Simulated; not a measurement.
# S_i (6-fold void) in MgS (F-43m), charge +1, part 2 of 2

One charge state (+1) of a self-interstitial in MgS (F-43m), run in a cell of 54 host atoms with 1 S put in.

Plane-wave PAW DFT, r2SCAN; relaxation and single points of a defect supercell at fixed charge in a uniform background.

So far. Step 2 (Relaxing the atoms, r2SCAN): Among the atoms that came to bonding distance: S40–S55 2.04 Å (from 2.35).

### 3. Levels and charges at this geometry

Level of this step: plane-wave PAW DFT, r2SCAN; single point of a charged defect supercell on the structure relaxed with r2SCAN; PAW set soft_1.

Defect states can disperse in a cell of this size, so the energy is taken again at a 2×2×2 shifted mesh, on the relaxed structure. This run also reports how far each state near the gap is spread, and the spin density at the nuclei.

The sampling is now a 2×2×2 shifted mesh.

File qp1_M1.point/input.yaml:

```yaml
crystal:
  checkpoint: "../qp1_M1.relax.run"
  host: checkpoint
total_charge: 1
basis:
  ecutwfc: 500
  xc_grid: 2
hamiltonian:
  xc: r2scan
  pseudopotentials: { kind: paw, paw: { folder: soft_1 } }
kpoints:
  mp_grid: { grid: [2, 2, 2], shift: [0.5, 0.5, 0.5] }
magnetization:
  spin_polarized: true
  initial_magnetization: 1
  spin_locking: { lock_magnetization: hard }
scf:
  occupations: { method: fermi_dirac, width: 0.01 }
  max_iter: 60
output:
  forces: true
  eigenvalues: true
  charged_corrections:
    epsilon: 4.14
    static_epsilon: 6.73
    defect_position: [0.708333, 0.208333, 0.208333]
  eigenstates: { localisation: true }
  populations: true
  efg: {}
checkpoint:
  read: "../qp1_M1.relax.run"
  write: "../qp1_M1.point.run"
  compress: false
  write_wavefunctions: false
  write_every: 100000
```

Launch:

```console
dft run input.yaml --threads 4 --pin off --max-ram 15073MiB --backend cpu --events-out ev --progress --plain --runs-dir out
```

Numbers of over 12 decimals in the logs are rounded to 6 here.

Log:

```text
[...]
crystal.checkpoint: the structure is that of <dir>, a `relax` run, at its step 14: its result, under r2scan at a charge of 1 e; 55 atoms read, 0 with a starting moment; crystal.structure_sha256 for this input is
[...]
Crystal: 55 atoms, lattice volume = 1226.153 Å³
Basis set: ecut = 500 eV, 30923 PW (Γ), exchange–correlation on 180×180×180 points (8 copies of the dense FFT grid, shifted against one another)
Bands: 274, of which v1, the nominal top of the filled ones, is band 219 counted from 1 (218 counted from 0)
Symmetry: 1 space group operations
[...]
k-points: 4 of 8 (time reversal used)
[...]
Stability of the state it starts from, as read at its close in the collinear treatment: not read, because the mixer in use, unlike msr1, does not test its closes by its own steps (another_mixer); its run was given moments
Starting moments: Σ|m| = 1 μB on 55 of 55 sites; this step starts from the density that it was given
[...]
SCF iter  14: F=-77466.463317 eV  HF=-77466.463317 eV  |F-HF|=3.75e-9  |Δ(HF+E_count)|=   1.78e-8  Δρ=2.44e-7 (↑2.25e-7 ↓2.44e-7)  dr2=2.35e-9  dr2_τ=3.08e-11  dr2_m=9.84e-11  M=1.000 μB ∫|m|=1.159 μB  ethr=2.76e-12  ⟨swp⟩=4.6  Hψ=5632  notcnv=0
SCF 1 converged in 14 iterations: F = -77466.463317 eV  dr2 = 2.35e-9
[...]
this state was not tested for a lower state beside it, because the mixer in use, unlike msr1, does not test its closes by its own steps (another_mixer; see scf.mixing.algorithm and scf.lower_state_search)
SCF converged after 14 iterations
Magnetization: 1.0000 μB (219.0000 up, 218.0000 down)
Absolute magnetization: 1.1551 μB (∫|ρ↑−ρ↓|, with the PAW one-centre terms)
[...]
Per-site moments (μB) at R_I (Å): [(-0.000206359, 1.005358), (5.833277489773094e-5, 0.989267), (-0.000790438, 1.001247), [... 52 left out ...]
Free energy (F): -77466.463317 eV
[...]
Internal energy: -77466.463299 eV  (E = F + TS)
E sigma→0 (E₀):  -77466.463308 eV
Entropy (-TS):   -0.000018 eV (-0.000 meV/atom)
Fermi energy:    3.611062 (↑ 5.275839, ↓ 3.611062) eV
[...]
--- Forces (eV/Å), atoms counted from 1 ---
  atom   1  Mg     0.00894165     0.00480850     0.00312443
  atom   2  S     -0.02042727     0.00103391     0.00106860
  [... 4 atoms left out ...]
  atom   7  Mg     0.01831297    -0.00975064    -0.00123372
  [... 14 atoms left out ...]
  atom  22  S      0.00336250    -0.00957697    -0.00961696
  [... 3 atoms left out ...]
  atom  26  S     -0.00571913    -0.01304242    -0.01096757
  [... 11 atoms left out ...]
  atom  38  S     -0.01063624    -0.00839390    -0.00970312
  atom  39  Mg    -0.02265034    -0.00577910    -0.00433518
  atom  40  S     -0.01838186    -0.15696636     0.18810488
  [... 2 atoms left out ...]
  atom  43  Mg     0.01694562     0.01657088     0.01728884
  atom  44  S      0.05282736    -0.01298167    -0.00922536
  atom  45  Mg    -0.00585244    -0.00542155     0.01517214
  [... 9 atoms left out ...]
  atom  55  S     -0.01203678     0.19259810    -0.16581344
  max |Σ_I F_I| component: 1.81e-2 eV/Å
--- PAW observables at the nuclei: V_zz in 10²¹ V/m², potentials from the cell's mean, atoms counted from 1 ---
  [... 12 lines on atoms farther from the defect left out ...]
  atom   7  Mg V_zz =    +0.337148   η = 0.5339   by run symmetry: allowed
            electrostatic potential = -1099.769146 V   contact ρ = 7812.549805 e/Å³   contact ρ_s (e/Å³): all electrons +0.001267, valence +0.001200
  [... 28 lines on atoms farther from the defect left out ...]
  atom  22  S  V_zz =    -0.593213   η = 0.9164   by run symmetry: allowed
[...]
atom  26  S  V_zz =    +0.128244   η = 0.8229   by run symmetry: allowed
[...]
atom  38  S  V_zz =    +2.083378   η = 0.4932   by run symmetry: allowed
[...]
atom  39  Mg V_zz =    +2.519087   η = 0.1035   by run symmetry: allowed
[...]
atom  40  S  V_zz =   -20.674062   η = 0.8602   by run symmetry: allowed
[...]
atom  43  Mg V_zz =    -0.348073   η = 0.5809   by run symmetry: allowed
[...]
atom  44  S  V_zz =    +1.470161   η = 0.4693   by run symmetry: allowed
[...]
atom  45  Mg V_zz =    +2.324941   η = 0.3060   by run symmetry: allowed
[...]
atom  55  S  V_zz =   -21.025381   η = 0.8249   by run symmetry: allowed
[...]
--- Charged-cell corrections in eV (Makov–Payne, q = +1.000 e, ε = 4.140 of the electrons, 6.730 with the ions) ---
[...]
E_corr1          = +0.469295  (monopole, q²α_M/2εL)
  F Makov-Payne    = n/a  (the rows are of the electrons' constant alone; dft place-levels tells what screens the charge)
[...]
--- Band table (eV; the first three rows and the last of 8) ---
[...]
[... further k-points left out ...]
--- Löwdin populations: 55 sites ---
  site symbol       q [e]    m [muB]
     0     Mg      8.5606    -0.0005
     1      S      7.3054     0.0006
  [... 4 atoms left out ...]
     6     Mg      8.5591    -0.0001
  [... 14 atoms left out ...]
    21      S      7.3065    -0.0009
  [... 3 atoms left out ...]
    25      S      7.3135     0.0000
  [... 11 atoms left out ...]
    37      S      7.2478     0.0916
    38     Mg      8.5477    -0.0056
    39      S      6.4257     0.3635
  [... 2 atoms left out ...]
    42     Mg      8.5598    -0.0007
    43      S      7.2763     0.0092
    44     Mg      8.5578    -0.0009
  [... 9 atoms left out ...]
    54      S      6.4153     0.3793
  spilling = 0.007220 (of n_electrons = 437.000000)
```

Elapsed: 7.7 min, on 4 threads of Arm Neoverse V1, shared host; peak memory 8.4 GiB.

Under r2SCAN at a 2×2×2 shifted mesh the largest force component on this structure is 0.19 eV/Å, so it isn't at rest in these settings.

From eigenstates.tsv, first k-point; energies on the run's zero. The participation number counts the atoms that a state is spread over, of 55; bands count from 0.

| spin | band | energy (eV) | occupation | participation | largest share on | share |
| --- | --- | --- | --- | --- | --- | --- |
| down | 212 | 2.739 | 1.00 | 27.9 | S14 | 0.08 |
| down | 213 | 2.800 | 1.00 | 30.2 | S12 | 0.06 |
| down | 214 | 2.814 | 1.00 | 32.7 | S50 | 0.06 |
| down | 215 | 2.959 | 1.00 | 30.3 | S48 | 0.06 |
| down | 216 | 2.962 | 1.00 | 27.1 | S6 | 0.06 |
| down | 217 | 3.254 | 1.00 | 5.4 | S55 | 0.29 |
| down | 218 | 3.716 | 0.00 | 4.7 | S55 | 0.32 |
| down | 219 | 7.408 | 0.00 | 49.7 | Mg45 | 0.04 |
| down | 220 | 7.744 | 0.00 | 3.9 | S40 | 0.35 |
| down | 221 | 7.811 | 0.00 | 46.6 | Mg45 | 0.04 |
| down | 222 | 7.896 | 0.00 | 35.4 | Mg45 | 0.06 |
| up | 213 | 2.788 | 1.00 | 29.8 | S12 | 0.06 |
| up | 214 | 2.806 | 1.00 | 31.8 | S50 | 0.06 |
| up | 215 | 2.953 | 1.00 | 30.2 | S48 | 0.06 |
| up | 216 | 2.954 | 1.00 | 29.0 | S10 | 0.06 |
| up | 217 | 2.968 | 1.00 | 11.6 | S55 | 0.18 |
| up | 218 | 3.144 | 1.00 | 7.0 | S55 | 0.25 |
| up | 219 | 7.399 | 0.00 | 49.9 | Mg45 | 0.04 |
| up | 220 | 7.546 | 0.00 | 3.4 | S40 | 0.38 |
| up | 221 | 7.798 | 0.00 | 45.9 | Mg45 | 0.04 |
| up | 222 | 7.884 | 0.00 | 34.9 | Mg49 | 0.06 |
| up | 223 | 7.924 | 0.00 | 49.1 | Mg21 | 0.03 |

Under r2SCAN at the first k-point of a 2×2×2 shifted mesh, the highest filled state is spin down, spread over 5 of 55 atoms, and the lowest empty one, 0.46 eV above it, is spin down, spread over 5 of 55 atoms.

Löwdin populations of the atoms near the centre, and their excess over far atoms of the same element, which can also hold differences between inequivalent host sites (the log counts sites from 0):

| atom | distance from the centre (Å) | electrons | excess |
| --- | --- | --- | --- |
| S55 | 1.41 | 6.415 | -0.892 |
| S38 | 2.35 | 7.248 | -0.060 |
| Mg43 | 2.41 | 8.560 | -0.002 |
| S44 | 2.45 | 7.276 | -0.031 |
| Mg39 | 2.47 | 8.548 | -0.014 |
| Mg45 | 2.63 | 8.558 | -0.004 |
| S40 | 3.16 | 6.426 | -0.882 |
| S26 | 3.70 | 7.314 | 0.006 |

The largest moments in the atoms' spheres: S55 0.19, S40 0.18, S38 0.07, S52 0.06, S46 0.02, S42 0.02 μB.

Isotropic hyperfine couplings from the contact spin densities (Fermi contact term with core polarisation, no dipolar part), the largest:

| atom | isotope | distance from the centre (Å) | contact spin density (e/Å³) | A (MHz) |
| --- | --- | --- | --- | --- |
| S55 | 33S | 1.41 | 0.511 | 26.0 |
| S40 | 33S | 3.16 | 0.483 | 24.6 |
| S38 | 33S | 2.35 | 0.320 | 16.3 |
| S52 | 33S | 4.65 | 0.306 | 15.6 |
| S46 | 33S | 4.67 | 0.0933 | 4.7 |
| S42 | 33S | 6.11 | 0.0883 | 4.5 |
| Mg39 | 25Mg | 2.47 | -0.0970 | 3.9 |
| Mg37 | 25Mg | 4.62 | 0.0471 | -1.9 |
| Mg51 | 25Mg | 6.09 | 0.0451 | -1.8 |
| Mg3 | 25Mg | 3.75 | -0.0180 | 0.7 |

### 4. One more run at this charge

The first relaxation is repeated from another random start, with a change in its input.

File qp1_M1.try0/input.yaml:

```yaml
crystal:
  lattice:
    - [0.0, 8.49516063, 8.49516063]
    - [8.49516063, 0.0, 8.49516063]
    - [8.49516063, 8.49516063, 0.0]
  atoms:
    - { symbol: Mg, position: [0.0, 0.0, 0.0] }
    - { symbol: S, position: [0.08333333, 0.08333333, 0.08333333] }
[... 19 atom lines left out ...]
    - { symbol: S, position: [0.41666667, 0.08333333, 0.41666667] }
[... 3 atom lines left out ...]
    - { symbol: S, position: [0.41666667, 0.41666667, 0.08333333] }
    - { symbol: Mg, position: [0.33333333, 0.33333333, 0.33333333] }
    - { symbol: S, position: [0.41666667, 0.41666667, 0.41666667] }
[... 9 atom lines left out ...]
    - { symbol: S, position: [0.75, 0.08333333, 0.08333333] }
    - { symbol: Mg, position: [0.66666667, 0.0, 0.33333333] }
    - { symbol: S, position: [0.75, 0.08333333, 0.41666667] }
[... 2 atom lines left out ...]
    - { symbol: Mg, position: [0.66666667, 0.33333333, 0.0] }
    - { symbol: S, position: [0.75, 0.41666667, 0.08333333] }
    - { symbol: Mg, position: [0.66666667, 0.33333333, 0.33333333] }
[... 9 atom lines left out ...]
    - { symbol: S, position: [0.708333, 0.208333, 0.208333] }
  host:
    repeats: [3, 3, 3]
    atoms:
      - { symbol: Mg, position: [0.0, 0.0, 0.0] }
      - { symbol: S, position: [0.25, 0.25, 0.25] }
total_charge: 1
basis:
  ecutwfc: 500
  xc_grid: 2
hamiltonian:
  xc: r2scan
  pseudopotentials: { kind: paw, paw: { folder: soft_1 } }
kpoints:
  mp_grid: { grid: [1, 1, 1], shift: [0.25, 0.25, 0.25] }
magnetization:
  spin_polarized: true
  initial_magnetization: 1
  spin_locking: { lock_magnetization: hard }
scf:
  occupations: { method: fixed }
  max_iter: 60
output:
  forces: true
  charged_corrections:
    epsilon: 4.14
    static_epsilon: 6.73
    defect_position: [0.708333, 0.208333, 0.208333]
relax:
  f_tol: 0.02
  max_steps: 40
  random_displacement: { amplitude: 0.05, seed: 528 }
  constraints:
    - { sites: [3, 4, 5, 7, 8, 9, 10, 11, 12, 13, 14, 15, 16, 17, 18, 19, 20, 22, 23, 24, 28, 29, 30, 31, 32, 33, 34, 35, 36, 40, 41, 45, 46, 47, 48, 49, 50, 51, 52, 53], fix: xyz }
```

Log:

```text
[...]
Crystal: 55 atoms, lattice volume = 1226.153 Å³
Basis set: ecut = 500 eV, 30923 PW (Γ), exchange–correlation on 180×180×180 points (8 copies of the dense FFT grid, shifted against one another)
Bands: 274, of which v1, the nominal top of the filled ones, is band 219 counted from 1 (218 counted from 0)
Symmetry: 1 space group operations
k-points: 1
[...]
Starting moments: Σ|m| = 1 μB on 55 of 55 sites
[...]
SCF iter   1: F=—  HF=-77462.187242 eV  |F-HF|=—  |Δ(HF+E_count)|=         —  Δρ=2.38e-2 (↑2.15e-2 ↓2.38e-2)  dr2=2.51e1  dr2_τ=1.15e-1  dr2_m=1.12e-1  M=1.000 μB ∫|m|=1.042 μB  β_m=1.20  ethr=3.10e-3  ⟨swp⟩=5.0  Hψ=1640  notcnv=0  defer=106
[...]
SCF iter  16: F=-77462.766634 eV  HF=-77462.766634 eV  |F-HF|=1.53e-7  |Δ(HF+E_count)|=   9.69e-7  Δρ=3.30e-6 (↑3.20e-6 ↓3.30e-6)  dr2=3.97e-7  dr2_τ=4.02e-9  dr2_m=9.45e-9  M=1.000 μB ∫|m|=1.194 μB  ethr=2.87e-10  ⟨swp⟩=4.0  Hψ=1437  notcnv=0
SCF 1 converged in 16 iterations: F = -77462.766634 eV  dr2 = 3.97e-7
[...]
relax step   1: F+E_penalty+E_count = -77462.76663382 eV  Δ(F+E_penalty+E_count) = +0.000e0 eV  max|allowed force component| = 2.433e0 eV/Å  Δτ_max = 0.0000 Å  (16 SCF iters, dr2 threshold 1.00e-5 eV, accepted)
[... from here on, the SCF cycles and remarks between the steps are left out, and one step in 5 is shown ...]
[...]
[... 19 atoms left out ...]
  atom  22  S     -0.00079760    -0.00135711    -0.00054665
  [... 3 atoms left out ...]
  atom  26  S     -0.00027375    -0.00021279     0.00081186
  [... 11 atoms left out ...]
  atom  38  S      0.00106876     0.00137474     0.00047952
  atom  39  Mg     0.00012499     0.00074733     0.00096252
  atom  40  S     -0.00011486     0.00022960     0.00037520
  [... 2 atoms left out ...]
  atom  43  Mg    -0.00056039    -0.00047857    -0.00003321
  atom  44  S      0.00078610     0.00025328     0.00018858
  atom  45  Mg    -0.00055836    -0.00074650     0.00028581
  [... 9 atoms left out ...]
  atom  55  S     -0.00038943    -0.00140504     0.00110457
  max |Σ_I F_I| component: 7.19e-3 eV/Å
[...]
E_corr1          = +0.266396  (monopole, in the medium of both constants, with the held ions' static answer)
[...]
--- Band table (eV) ---
[...]
--- Relaxed structure (21 steps of the walk, 20 accepted, 0 SCFs on fresh bases) ---
  F+E_penalty+E_count = -77465.49023950 eV   max|allowed force component| = 2.328e-3 eV/Å
  atoms:
    - { symbol: Mg, position: [0.048992, -0.009924, -0.016239] }
    - { symbol: S, position: [0.085452, 0.087827, 0.087504] }
    [... 19 atoms left out ...]
    - { symbol: S, position: [0.408574, 0.083076, 0.423502] }
    [... 3 atoms left out ...]
    - { symbol: S, position: [0.404626, 0.422446, 0.089837] }
    [... 11 atoms left out ...]
    - { symbol: S, position: [0.814784, -0.014886, 0.108243] }
    - { symbol: Mg, position: [0.655902, -0.004531, 0.355010] }
    - { symbol: S, position: [0.749662, 0.084518, 0.417261] }
    [... 2 atoms left out ...]
    - { symbol: Mg, position: [0.647080, 0.387763, -0.015983] }
    - { symbol: S, position: [0.751804, 0.418635, 0.086305] }
    - { symbol: Mg, position: [0.664332, 0.333593, 0.337410] }
    [... 9 atoms left out ...]
    - { symbol: S, position: [0.642679, 0.153974, 0.111196] }
[key lines of the parts left out:]
SCF converged after 2 iterations
Magnetization: 1.0000 μB (219.0000 up, 218.0000 down)
Free energy (F): -77465.490239 eV
Fermi energy:    3.276729 (↑ 3.160509, ↓ 3.276729) eV
```

It took 25 min on 4 threads; peak memory 4.5 GiB; 1.6 h of CPU time.

The run converged with other settings, drawn as a test and not checked for convergence; the results below rest on the first set.

What was changed: neighbours alone relax (within 4.5 A).

Its energy stands 0.185 eV above that of the sound run.

From the caveats of place-levels on the r2SCAN run of this state at a 2×2×2 shifted mesh, each cut to its opening words:

- charge +1 (1 μB): the width of its charge, or of the change of it in a vertical transition, is not read, and a band state would take no correction: the longest wave of the two [...]
- charge +1 (1 μB): the far atoms show a dipole or second moment of the defect's charge, for which the correction takes or leaves out 0.069 eV: further moments aren't read, and [...]
- charge +1 (1 μB): its displacements don't fall off away from the defect: farther atoms stand 0.033 Å off the host's places
- charge +1 (1 μB): flagged: stability check not made

### 5. Outcome

| Quantity | Value |
| --- | --- |
| charge | +1 |
| total moment | 1.00 μB, locked in the input |
| energy gained in the first finished relaxation of this state as set up | 3.57 eV, from the start as set up |
| largest displacement from the places given at the start | 1.41 Å |
| neighbours of S55 | S 2.04, Mg 2.45, Mg 2.65, Mg 2.72, S 3.07, S 3.34 Å |
| correction by place-levels, image charge and alignment (r2SCAN) | 0.44 eV |
| highest filled state at the first k-point | spin down, spread over 5 of 55 atoms |
| lowest empty state at the first k-point | 0.46 eV above it, spin down, spread over 5 of 55 atoms |

What this shows: At charge +1 the cell relaxes by 3.57 eV from its start (a figure that depends in part on that start) in its first finished relaxation; after the last one (r2SCAN) atoms stand up to 1.41 Å from the places given at the start; at the first k-point the highest filled state is spread over 5 of 55 atoms and the lowest empty one lies 0.46 eV above it. place-levels (r2SCAN) holds charge +1 at 1 μB, and puts (+1/0) at 0.42 eV above the valence top, with a gap of 4.14 eV. The energy fell by 3.568 eV from the randomly displaced start; against the sites as typed, S55 ends farthest off, by 1.41 Å, once the mean shift is taken out. S55 ends 1.41 Å from where it was put, so the defect's name tells the start alone. Limits: r2SCAN makes the gap too small and tends to spread out bound carriers; force components of up to 0.19 eV/Å remain in a run at the final settings.

[Logs are printed without paths, hosts, clocks, repeated set-up lines and the standing remarks that a program may print on its own settings, such as how far it seeks lower states.]

[Hosts, paths, dates, database ids (printed as entryN), source tags and the programs' standing remarks are cut or masked in the printed files.]

[A defect's name tells the site on which it was built; relaxed atoms can leave that site.]

[For some hosts the program warned that the k-mesh of the response run may be too coarse for force constants and the static dielectric constant; such warnings are not shown here.]
